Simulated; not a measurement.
# Collinear magnetic orders of TiCrCuS4

Aim: find out whether TiCrCuS4 carries moments, and which collinear order costs least.

Main program and level: unnamed code; LDA with U = 2.8 eV on Cr d, U = 4.8 eV on Cu d and U = 2.4 eV on Ti d; plane-wave spin-polarised DFT, collinear, default PAW files, self-consistent single point.

### 1. The structure

The structure is monoclinic, space group P2/m (No. 10). The conventional cell has a = 5.855 Å, b = 3.456 Å, c = 5.902 Å, α = 90.00°, β = 92.63°, γ = 90.00°. Ti has 6 S at 2.43 Å nearest. Nearest to Cr lie 6 S at 2.40 to 2.42 Å. Cu has 6 S at 2.39 to 2.55 Å nearest. S has 1 Cu at 2.39 Å and 1 Cr at 2.40 Å and 2 Ti at 2.43 Å nearest. S has 2 Cr at 2.42 Å and 1 Ti at 2.43 Å and 2 Cu at 2.55 Å nearest. Farther neighbours and most contacts between anions are not listed.

### 2. Start 1: ferro +++

The first start has every moment pointing the same way.

Contents of input.yaml:

```yaml
crystal:
  lattice:
    - [5.855299656, 0.0, 0.0]
    - [0.0, 3.4559735594, 0.0]
    - [-0.2703599936, 0.0, 5.8956261049]
  atoms:
    - { symbol: Ti, position: [0.5, 0.5, 0.0], spin: 1.0 }
    - { symbol: Cr, position: [0.0, 0.0, 0.0], spin: 3.0 }
    - { symbol: Cu, position: [0.0, 0.0, 0.5], spin: 1.0 }
    - { symbol: S, position: [0.67783, 0.0, 0.237319] }
    - { symbol: S, position: [0.171203, 0.5, 0.238032] }
    - { symbol: S, position: [0.828797, 0.5, 0.761968] }
    - { symbol: S, position: [0.32217, 0.0, 0.762681] }
magnetization:
  spin_polarized: true
kpoints:
  mp_grid: { grid: [6, 8, 6] }
hamiltonian:
  xc: lda
  hubbard:
    sites:
      - { species: Cr, l: d, u_eff: 2.8 }
      - { species: Cu, l: d, u_eff: 4.8 }
      - { species: Ti, l: d, u_eff: 2.4 }
    projectors: ortho-atomic
scf:
  occupations: { method: fermi_dirac, width: 0.1 }
checkpoint:
  write: ground.run
  compress: false
  write_wavefunctions: false
  write_every: 100000
output:
  write_density: true
  write_potential: true
  elf: true
  volumetric_format: npy
```

Command:

```console
> dft run input.yaml --threads 4 --pin off --max-ram 8192MiB --backend cpu --events-out ev --progress --plain --runs-dir out
```

Numbers of over 12 decimals in the logs are rounded to 6 here.

Output:

```text
Engine: dft, aarch64-unknown-linux-gnu
Pseudopotentials: kind: paw
Pseudopotential: Ti, paw, valence charge 12, recommended cutoff 420 eV (normal), Ti.paw
Pseudopotential: Cr, paw, valence charge 14, recommended cutoff 420 eV (normal), Cr.paw
Pseudopotential: Cu, paw, valence charge 19, recommended cutoff 420 eV (normal), Cu.paw
Pseudopotential: S, paw, valence charge 6, recommended cutoff 420 eV (normal), S.paw
Functional definition: SPW92
  exchange = slater_x
  correlation = pw_c
Crystal: 7 atoms, lattice volume = 119.302 Å³
Basis set: ecut = 420 eV, 2341 PW (Γ)
Bands: 45, of which v1, the nominal top of the filled ones, is band 35 counted from 1 (34 counted from 0)
Symmetry: 4 space group operations
Space group: P2/m (ITA 10), of the structure as read, at distance tolerance 4.9e-5 Å
Magnetic group: BNS 10.42 (UNI 49), of the structure as read, at distance tolerance 4.9e-5 Å
k-points: 100 of 288
Non-local potential: Ti, projectors of the file, l = 0: 3, l = 1: 2, l = 2: 3, l = 3: 1
Non-local potential: Cr, projectors of the file, l = 0: 3, l = 1: 2, l = 2: 3, l = 3: 1
Non-local potential: Cu, projectors of the file, l = 0: 3, l = 1: 2, l = 2: 3, l = 3: 1
Non-local potential: S, projectors of the file, l = 0: 2, l = 1: 2, l = 2: 2
PAW form: soft (Blöchl's): semilocal exchange-correlation on the pseudo side does not see the compensation charge
PAW frozen core: Ti, regenerated for the run's functional, and the local potential with it (the file was generated under x = pbe(κ = 0.804, μ = 0.219515), c = pbe(β = 0.066725))
PAW frozen core: Cr, regenerated for the run's functional, and the local potential with it (the file was generated under x = pbe(κ = 0.804, μ = 0.219515), c = pbe(β = 0.066725))
PAW frozen core: Cu, regenerated for the run's functional, and the local potential with it (the file was generated under x = pbe(κ = 0.804, μ = 0.219515), c = pbe(β = 0.066725))
PAW frozen core: S, regenerated for the run's functional, and the local potential with it (the file was generated under x = pbe(κ = 0.804, μ = 0.219515), c = pbe(β = 0.066725))
PAW one-centre angular grid: Ti, 590 points (default); XC on 64 Gauss nodes
PAW one-centre angular grid: Cr, 590 points (default); XC on 64 Gauss nodes
PAW one-centre angular grid: Cu, 590 points (default); XC on 64 Gauss nodes
PAW one-centre angular grid: S, 110 points (default); XC on 64 Gauss nodes
Initial density: superposition of atomic densities (chi_scale 0.1, normalization cell, long waves kept (reshape's long-wave potential 0.08 eV rms))
Starting moments: Σ|m| = 5 μB on 3 of 7 sites
Initial wavefunctions: pseudopotential atomic-orbital guess
Functional: x = slater, c = lda
SCF iter   1: F=—  HF=-15814.028477 eV  |F-HF|=—  |Δ(HF+E_count)|=         —  Δρ=2.39e-1 (↑1.50e-1 ↓2.39e-1)  dr2=2.47e2  dr2_m=4.10e0  M=7.162 μB ∫|m|=7.464 μB  β_m=1.00  ethr=3.10e-3  ⟨swp⟩=7.2  Hψ=36389  notcnv=0
preconditioner: auto → Kerker (q_TF=auto, 2.490 Å⁻¹)  [metal: Δε(μ)=0.001 eV  Ē_g=7.102 eV  σ=0.100 eV  W_gap=0.00  n_scr=38 (ndim 8)  ℏωp=22.8 eV  f_vac=0.010  D(μ)=8.29/eV (n_scr^D=82)]
spin=Collinear: Kerker preconditioning applied to the charge; magnetization (m = ρ↑ − ρ↓) channel mixes plain (no charge-response kernel on spin).
SCF iter   2: F=—  HF=-15817.732215 eV  |F-HF|=—  |Δ(HF+E_count)|=    3.70e0  Δρ=1.94e-1 (↑7.71e-2 ↓1.94e-1)  dr2=3.15e1  dr2_m=1.22e1  M=3.000 μB ∫|m|=3.970 μB  β_m=0.30  ethr=3.10e-3  ⟨swp⟩=4.1  Hψ=32611  notcnv=0  defer=47
preconditioner: auto → Resta (q_TF=auto, 2.490 Å⁻¹)  ε∞=6.3  [insulator: Δε(μ)=0.924 eV  Ē_g=9.865 eV  σ=0.100 eV  W_gap=0.98  n_scr=38 (ndim 8)  ℏωp=22.8 eV  f_vac=0.008  D(μ)=0.03/eV (n_scr^D=0)  ε∞_Penn≈6.3]
spin=Collinear: Resta preconditioning applied to the charge; magnetization (m = ρ↑ − ρ↓) channel mixes plain (no charge-response kernel on spin).
SCF iter   3: F=—  HF=-15809.217516 eV  |F-HF|=—  |Δ(HF+E_count)|=    8.51e0  Δρ=1.12e-1 (↑5.61e-2 ↓1.12e-1)  dr2=9.92e0  dr2_m=5.70e0  M=3.002 μB ∫|m|=3.981 μB  β_m=0.30  ethr=3.10e-3  ⟨swp⟩=3.1  Hψ=25112  notcnv=0  defer=166
SCF iter   4: F=—  HF=-15807.955492 eV  |F-HF|=—  |Δ(HF+E_count)|=    1.26e0  Δρ=5.13e-2 (↑5.13e-2 ↓4.63e-2)  dr2=6.73e-1  dr2_m=2.52e0  M=3.130 μB ∫|m|=4.180 μB  β_m=0.30  ethr=3.10e-3  ⟨swp⟩=3.1  Hψ=21680  notcnv=0  defer=155
SCF iter   5: F=—  HF=-15808.150080 eV  |F-HF|=—  |Δ(HF+E_count)|=   1.95e-1  Δρ=3.66e-2 (↑3.66e-2 ↓3.55e-2)  dr2=2.11e-1  dr2_m=1.39e0  M=3.066 μB ∫|m|=4.068 μB  β_m=0.30  ethr=9.76e-4  ⟨swp⟩=2.0  Hψ=12097  notcnv=0  defer=153
SCF iter   6: F=—  HF=-15808.244819 eV  |F-HF|=—  |Δ(HF+E_count)|=   9.47e-2  Δρ=3.03e-2 (↑2.32e-2 ↓3.03e-2)  dr2=2.00e-1  dr2_m=7.64e-1  M=3.023 μB ∫|m|=3.951 μB  β_m=0.30  ethr=3.05e-4  ⟨swp⟩=2.1  Hψ=17515  notcnv=0  defer=153
Mixer restart at iter 6: flushing history
spin-set hold released at iteration 6 (site moments contracting): the magnetisation degrees of freedom join the quasi-Newton model from the next iteration; the mixer history was flushed
SCF iter   7: F=—  HF=-15808.313728 eV  |F-HF|=—  |Δ(HF+E_count)|=   6.89e-2  Δρ=1.96e-2 (↑1.96e-2 ↓1.85e-2)  dr2=1.70e-2  dr2_m=3.93e-1  M=3.027 μB ∫|m|=3.913 μB  β_m=0.57  ethr=2.89e-4  ⟨swp⟩=2.0  Hψ=15039  notcnv=0  defer=156
SCF iter   8: F=—  HF=-15808.483551 eV  |F-HF|=—  |Δ(HF+E_count)|=   1.70e-1  Δρ=1.31e-2 (↑9.19e-3 ↓1.31e-2)  dr2=4.73e-1  dr2_m=4.55e-2  M=3.005 μB ∫|m|=3.756 μB  β_m=0.57  ethr=2.46e-5  ⟨swp⟩=2.4  Hψ=18174  notcnv=0  defer=156
SCF iter   9: F=—  HF=-15808.421918 eV  |F-HF|=—  |Δ(HF+E_count)|=   6.16e-2  Δρ=1.68e-3 (↑1.68e-3 ↓1.61e-3)  dr2=2.87e-3  dr2_m=2.34e-3  M=3.002 μB ∫|m|=3.708 μB  β_m=0.78  ethr=2.46e-5  ⟨swp⟩=2.1  Hψ=19129  notcnv=0  defer=157
SCF iter  10: F=—  HF=-15808.424958 eV  |F-HF|=—  |Δ(HF+E_count)|=   3.04e-3  Δρ=1.79e-3 (↑1.79e-3 ↓1.10e-3)  dr2=5.80e-3  dr2_m=1.31e-3  M=2.996 μB ∫|m|=3.656 μB  β_m=0.84  ethr=4.16e-6  ⟨swp⟩=2.0  Hψ=16279  notcnv=0  defer=157
SCF iter  11: F=—  HF=-15808.425650 eV  |F-HF|=—  |Δ(HF+E_count)|=   6.91e-4  Δρ=6.27e-4 (↑6.27e-4 ↓3.55e-4)  dr2=5.45e-4  dr2_m=1.92e-4  M=2.989 μB ∫|m|=3.615 μB  β_m=0.92  ethr=4.16e-6  ⟨swp⟩=2.0  Hψ=16026  notcnv=0  defer=157
SCF iter  12: F=—  HF=-15808.425887 eV  |F-HF|=—  |Δ(HF+E_count)|=   2.38e-4  Δρ=3.94e-4 (↑3.94e-4 ↓2.80e-4)  dr2=2.48e-4  dr2_m=3.57e-5  M=2.986 μB ∫|m|=3.602 μB  β_m=0.92  ethr=7.90e-7  ⟨swp⟩=2.0  Hψ=14463  notcnv=0  defer=157
SCF iter  13: F=—  HF=-15808.425935 eV  |F-HF|=—  |Δ(HF+E_count)|=   4.77e-5  Δρ=3.16e-4 (↑3.16e-4 ↓2.17e-4)  dr2=3.04e-4  dr2_m=1.28e-5  M=2.984 μB ∫|m|=3.596 μB  β_m=0.71  ethr=3.59e-7  ⟨swp⟩=2.0  Hψ=15860  notcnv=0  defer=157
SCF iter  14: F=—  HF=-15808.425901 eV  |F-HF|=—  |Δ(HF+E_count)|=   3.44e-5  Δρ=6.59e-5 (↑6.58e-5 ↓6.59e-5)  dr2=1.00e-5  dr2_m=1.52e-6  M=2.983 μB ∫|m|=3.593 μB  β_m=0.85  ethr=3.59e-7  ⟨swp⟩=2.0  Hψ=11963  notcnv=0  defer=157
SCF iter  15: F=—  HF=-15808.425904 eV  |F-HF|=—  |Δ(HF+E_count)|=   3.68e-6  Δρ=1.33e-5 (↑9.40e-6 ↓1.33e-5)  dr2=6.28e-7  dr2_m=5.42e-8  M=2.982 μB ∫|m|=3.592 μB  β_m=0.78  ethr=1.45e-8  ⟨swp⟩=2.0  Hψ=13585  notcnv=0  defer=157
SCF iter  16: F=—  HF=-15808.425904 eV  |F-HF|=—  |Δ(HF+E_count)|=   1.90e-7  Δρ=1.69e-5 (↑1.63e-5 ↓1.69e-5)  dr2=1.25e-6  dr2_m=1.90e-8  M=2.982 μB ∫|m|=3.592 μB  β_m=0.84  ethr=9.11e-10  ⟨swp⟩=2.0  Hψ=15807  notcnv=0  defer=157
SCF iter  17: F=-15808.425904 eV  HF=-15808.425904 eV  |F-HF|=1.97e-8  |Δ(HF+E_count)|=   8.06e-8  Δρ=3.65e-6 (↑2.99e-6 ↓3.65e-6)  dr2=3.99e-8  dr2_m=1.86e-9  M=2.982 μB ∫|m|=3.592 μB  ethr=1.45e-10  ⟨swp⟩=5.6  Hψ=25921  notcnv=0
SCF 1 converged in 17 iterations: F = -15808.425904 eV  dr2 = 3.99e-8
  greatest PAW one-centre occupation: 1.000 electrons in one spin orbital (limit 2), on the Cr atom at site 1 (counted from 0), in its partial waves of l = 0
the search or the solves at the SCF's close seem to have found levels that the self-consistency loop had missed (the run counts 1). By its estimate they hold under 1e-12 electrons; where the run keeps them, the occupations were computed again with them
SCF converged after 17 iterations
Magnetization: 2.9820 μB (35.9910 up, 33.0090 down)
Absolute magnetization: 3.6044 μB (∫|ρ↑−ρ↓|, with the PAW one-centre terms)
Spin contamination: 0.1625 ħ² per cell (⟨S²⟩ above its minimum at these occupations)
Per-site moments (μB) at R_I (Å): [(0.021875, 1.001810), (2.791898, 0.990198), (0.001105, 0.984311), (-0.029195, 0.984311), (-0.058468, 0.996453), (-0.058468, 0.996453), (-0.029195, 0.984311)]
Free energy (F): -15808.425904 eV
Harris-Foulkes:  -15808.425904 eV  (|F-HF|=1.97e-8)
Internal energy: -15808.407496 eV  (E = F + TS)
E sigma→0 (E₀):  -15808.416700 eV
Entropy (-TS):   -0.018408 eV (-2.630 meV/atom)
Fermi energy:    9.341296 eV
--- Per-component energies (eV) ---
  E_band       = -933.025824
  E_kinetic    = 1344.699391
  E_local      = -9523.819360  (includes V_loc(G=0)·N_el)
  E_nonlocal   = 622.395862
  E_hartree    = 4160.852089
  E_xc         = -708.357420
  E_vxc        = -764.580344  (∫ρ·V_xc dr)
  E_hubbard    = 4.289690  (on-site DFT+U / exact-exchange correction)
  E_vhub       = -24.965711  (the Hubbard potential's part of the band-sum identity)
  E_paw        = -6021.321596  (= ΣΔE_a)
  E_vpaw       = -908.450618  (= ΣTr[D̂ρ^β])
  E_aug_tail   = 0.000689  (compensation charges beyond the density's cutoff)
  E_ewald      = -5688.900367
  E_core_change = 1.753525  (= ΣΔE_core)
  E_smearing   = -0.018408  (= −TS)
  E_closure    = -0.000000  (closes the sum)
  Σ components = -15808.425904   (vs F -15808.425904, Δ=0.00e0)
--- Band table (eV; the first three rows and the last of 200) ---
  k-point 0 ↑: bands = [... 31 lower, 7.3817, 7.7193, 8.4487, 8.8690, 8.9264, 9.5675, 10.0025, 10.4737, ... 6 higher]
  k-point 1 ↑: bands = [... 31 lower, 7.3316, 7.7670, 8.1092, 8.9193, 9.0207, 9.6343, 9.9964, 10.5102, ... 6 higher]
  k-point 2 ↑: bands = [... 31 lower, 7.6716, 7.7242, 8.0637, 9.0333, 9.2393, 9.6260, 9.9783, 10.5565, ... 6 higher]
  k-point 99 ↓: bands = [... 31 lower, 8.4548, 8.5421, 9.4563, 9.5711, 10.7624, 11.6441, 11.9761, 12.2381, ... 6 higher]
Occupation matrices written to <dir>
```

Run time: 27 s. Hardware: 4 threads of Arm Neoverse V2, shared host; peak memory 1.1 GiB.

Site moment by atom:

| atom | site moment (μB) |
| --- | --- |
| Ti1 | 0.02 |
| Cr2 | 2.79 |
| Cu3 | 0.00 |
| S4 | -0.03 |
| S5 | -0.06 |
| S6 | -0.06 |
| S7 | -0.03 |

The run ends ferromagnetic, with moments up to 2.79 μB; some typed moments fell under 0.15 μB.

Spin density in the ac plane at fractional y = 0.000, with atoms of Cr and Cu and S within 0.2 Å of it.

Ten even steps from '_' (0.0 e/Å³) to '@' (4.0 e/Å³), each cell a mean:
```
**::________________________::++
::____________________________..
________________________________
________________________________
________________________________
________________________________
________________________________
________________________________
________________________________
________________________________
________________________________
________________________________
________________________________
..______________________________
==::__________________________::
@@==..______________________..**
```
Columns run along a (5.9 Å), rows up along c (5.9 Å). Atoms in or near the plane, at fractional coordinates: Cr at (0.00, 0.00), Cu at (0.00, 0.50), S at (0.68, 0.24), S at (0.32, 0.76).

Valence density in the ac plane at fractional y = 0.000, with atoms of Cr and Cu and S within 0.2 Å of it. It is the smooth field of the valence electrons, not physical close to the nuclei.

Values in e/Å³, 16 rows by 16 columns, each cell a mean:
```
13  5  1  0  0  0  0  0  0  0  0  0  0  0  2 10
 3  1  0  1  1  1  1  1  0  0  0  0  0  0  1  2
 0  0  0  1  1  1  1  1  0  0  0  0  0  0  0  0
 0  0  1  1  1  0  1  1  0  0  0  0  0  0  0  0
 0  0  0  1  1  1  1  1  0  0  0  0  0  0  0  0
 1  1  0  1  1  1  1  0  0  0  0  0  0  0  0  1
13  4  1  0  0  0  0  0  0  0  0  0  0  0  1  7
52 13  1  0  0  0  0  0  0  0  0  0  0  0  4 29
29  7  1  0  0  0  0  0  0  0  0  0  0  0  3 18
 3  1  0  0  0  0  0  0  0  0  1  1  1  0  1  3
 0  0  0  0  0  0  0  0  0  1  1  1  1  1  0  0
 0  0  0  0  0  0  0  0  1  1  1  1  1  1  0  0
 0  0  0  0  0  0  0  0  1  1  1  1  1  1  0  0
 1  1  0  0  0  0  0  0  0  1  1  1  1  1  0  1
 8  4  1  0  0  0  0  0  0  0  1  1  1  0  1  5
19  8  1  0  0  0  0  0  0  0  0  0  0  0  3 13
```
Columns run along a (5.9 Å), rows up along c (5.9 Å). Atoms in or near the plane, at fractional coordinates: Cr at (0.00, 0.00), Cu at (0.00, 0.50), S at (0.68, 0.24), S at (0.32, 0.76).

ELF in the ac plane at fractional y = 0.000, with atoms of Cr and Cu and S within 0.2 Å of it. It is the smooth field of the valence electrons, not physical close to the nuclei.

Ten even steps from '0' (0.02) to '9' (0.93), each cell a mean:
```
9623676521111158
5237888751000125
1268636862000111
1378304872000111
1268647861000011
1137999850000111
4214788610000113
9411343100111127
7311000015764125
2110000168998312
1110000389878721
1110000487216851
1110000487217851
3211000478678722
8621001257787326
9831232224553159
```
Columns run along a (5.9 Å), rows up along c (5.9 Å). Atoms in or near the plane, at fractional coordinates: Cr at (0.00, 0.00), Cu at (0.00, 0.50), S at (0.68, 0.24), S at (0.32, 0.76).

### 3. Order 2, typed as ferri ++−

Opposed moments come next; the k mesh has the same density, so that energies compare.

The shells start from the occupation matrices of the lowest run so far, in the hope that the orders share one orbital state.

Contents of input.yaml:

```yaml
crystal:
  lattice:
    - [5.855299656, 0.0, 0.0]
    - [0.0, 3.4559735594, 0.0]
    - [-0.2703599936, 0.0, 5.8956261049]
  atoms:
    - { symbol: Ti, position: [0.5, 0.5, 0.0], spin: 1.0 }
    - { symbol: Cr, position: [0.0, 0.0, 0.0], spin: 3.0 }
    - { symbol: Cu, position: [0.0, 0.0, 0.5], spin: -1.0 }
    - { symbol: S, position: [0.67783, 0.0, 0.237319] }
    - { symbol: S, position: [0.171203, 0.5, 0.238032] }
    - { symbol: S, position: [0.828797, 0.5, 0.761968] }
    - { symbol: S, position: [0.32217, 0.0, 0.762681] }
magnetization:
  spin_polarized: true
kpoints:
  mp_grid: { grid: [6, 8, 6] }
hamiltonian:
  xc: lda
  hubbard:
    occupation_matrices:
      a0_more:
        matrix:
          - [0.1675, -0.0106, 0.0, 0.0189, 0.0]
          - [-0.0106, 0.3373, 0.0, 0.0831, 0.0]
          - [0.0, 0.0, 0.3398, 0.0, -0.097]
          - [0.0189, 0.0831, 0.0, 0.251, 0.0]
          - [0.0, 0.0, -0.097, 0.0, 0.2306]
      a0_less:
        matrix:
          - [0.1613, -0.0083, 0.0, 0.0081, 0.0]
          - [-0.0083, 0.3258, 0.0, 0.0836, 0.0]
          - [0.0, 0.0, 0.3182, 0.0, -0.0884]
          - [0.0081, 0.0836, 0.0, 0.2514, 0.0]
          - [0.0, 0.0, -0.0884, 0.0, 0.2473]
      a1_more:
        matrix:
          - [0.9785, 0.0082, 0.0, 0.0082, 0.0]
          - [0.0082, 0.6889, 0.0, -0.2096, 0.0]
          - [0.0, 0.0, 0.6629, 0.0, 0.213]
          - [0.0082, -0.2096, 0.0, 0.8335, 0.0]
          - [0.0, 0.0, 0.213, 0.0, 0.8307]
      a1_less:
        matrix:
          - [0.0918, -0.0002, 0.0, -0.0029, 0.0]
          - [-0.0002, 0.2259, 0.0, 0.0987, 0.0]
          - [0.0, 0.0, 0.2286, 0.0, -0.0879]
          - [-0.0029, 0.0987, 0.0, 0.1566, 0.0]
          - [0.0, 0.0, -0.0879, 0.0, 0.1474]
      a2_more:
        matrix:
          - [0.9942, 0.0039, 0.0, -0.0006, 0.0]
          - [0.0039, 0.9654, 0.0, 0.0119, 0.0]
          - [0.0, 0.0, 0.9835, 0.0, -0.0052]
          - [-0.0006, 0.0119, 0.0, 0.9874, 0.0]
          - [0.0, 0.0, -0.0052, 0.0, 0.9876]
      a2_less:
        matrix:
          - [0.9852, 0.0007, 0.0, 0.0001, 0.0]
          - [0.0007, 0.9728, 0.0, 0.0126, 0.0]
          - [0.0, 0.0, 0.9853, 0.0, -0.0047]
          - [0.0001, 0.0126, 0.0, 0.9861, 0.0]
          - [0.0, 0.0, -0.0047, 0.0, 0.9887]
    sites:
      - { site: 0, l: d, u_eff: 2.4, starting_ns: [{ spin: up, occupation_matrix: a0_more }, { spin: down, occupation_matrix: a0_less }] }
      - { site: 1, l: d, u_eff: 2.8, starting_ns: [{ spin: up, occupation_matrix: a1_more }, { spin: down, occupation_matrix: a1_less }] }
      - { site: 2, l: d, u_eff: 4.8, starting_ns: [{ spin: up, occupation_matrix: a2_less }, { spin: down, occupation_matrix: a2_more }] }
    projectors: ortho-atomic
scf:
  occupations: { method: fermi_dirac, width: 0.1 }
  lower_state_search: "off"
checkpoint:
  write: ground.run
  compress: false
  write_wavefunctions: false
  write_every: 100000
```

Output:

```text
[...]
Crystal: 7 atoms, lattice volume = 119.302 Å³
Basis set: ecut = 420 eV, 2341 PW (Γ)
Bands: 45, of which v1, the nominal top of the filled ones, is band 35 counted from 1 (34 counted from 0)
Symmetry: 4 space group operations
[...]
k-points: 100 of 288
[...]
Starting moments: Σ|m| = 5 μB on 3 of 7 sites
[...]
SCF iter   1: F=—  HF=-15813.566786 eV  |F-HF|=—  |Δ(HF+E_count)|=         —  Δρ=1.80e-1 (↑1.80e-1 ↓1.43e-1)  dr2=1.85e2  dr2_m=6.17e-1  M=2.974 μB ∫|m|=6.083 μB  β_m=1.00  ethr=3.10e-3  ⟨swp⟩=7.2  Hψ=36577  notcnv=0
[...]
SCF iter  18: F=-15808.425904 eV  HF=-15808.425904 eV  |F-HF|=1.60e-8  |Δ(HF+E_count)|=   7.68e-8  Δρ=2.70e-6 (↑2.70e-6 ↓1.06e-6)  dr2=1.85e-8  dr2_m=1.73e-9  M=2.982 μB ∫|m|=3.592 μB  ethr=1.45e-10  ⟨swp⟩=2.0  Hψ=16702  notcnv=0
SCF 1 converged in 18 iterations: F = -15808.425904 eV  dr2 = 1.85e-8
[...]
SCF converged after 18 iterations
Magnetization: 2.9820 μB (35.9910 up, 33.0090 down)
Absolute magnetization: 3.6044 μB (∫|ρ↑−ρ↓|, with the PAW one-centre terms)
[...]
Per-site moments (μB) at R_I (Å): [(0.021850, 1.001810), (2.791920, 0.990198), (0.00110377, 0.984311), (-0.029191, 0.984311), (-0.058466, 0.996453), (-0.058466, 0.996453), (-0.029191, 0.984311)]
Free energy (F): -15808.425904 eV
[...]
Internal energy: -15808.407497 eV  (E = F + TS)
E sigma→0 (E₀):  -15808.416701 eV
Entropy (-TS):   -0.018407 eV (-2.630 meV/atom)
Fermi energy:    9.341295 eV
[...]
--- Specified on-site occupations, and those of the state reported ---
  electrons in the specified blocks: 17.3112 specified, 17.3108 found
  site 2 (l=d) ↑: largest change of an orbital's occupation 0.0097; electrons 4.9181 specified, 4.9181 found; spectral distance 0.0084
  site 2 (l=d) ↓: largest change of an orbital's occupation 0.0097; electrons 4.9181 specified, 4.9180 found; spectral distance 0.0084
[...]
Occupation matrices written to <dir>
```

Run time: 23 s. Hardware: 4 threads; peak memory 1.1 GiB; 91 s of CPU time.

Site moment by atom:

| atom | site moment (μB) |
| --- | --- |
| Ti1 | 0.02 |
| Cr2 | 2.79 |
| Cu3 | 0.00 |
| S4 | -0.03 |
| S5 | -0.06 |
| S6 | -0.06 |
| S7 | -0.03 |

The run ends ferromagnetic, with moments up to 2.79 μB; some typed moments fell under 0.15 μB.

[end of part 1 of 3]

[Logs and program files are shortened in this print: banners, set-up blocks, solver, clock and traceback lines can be left out without a mark of their own.]

[Logs are printed without paths, hosts, clocks, repeated set-up lines and the standing remarks that a program may print on its own settings, such as how far it seeks lower states.]

[Hosts, paths, dates, database ids (printed as entryN), source tags and the programs' standing remarks are cut or masked in the printed files.]

[Where a cell is said to come from a database of computed structures, the database is the Materials Project.]
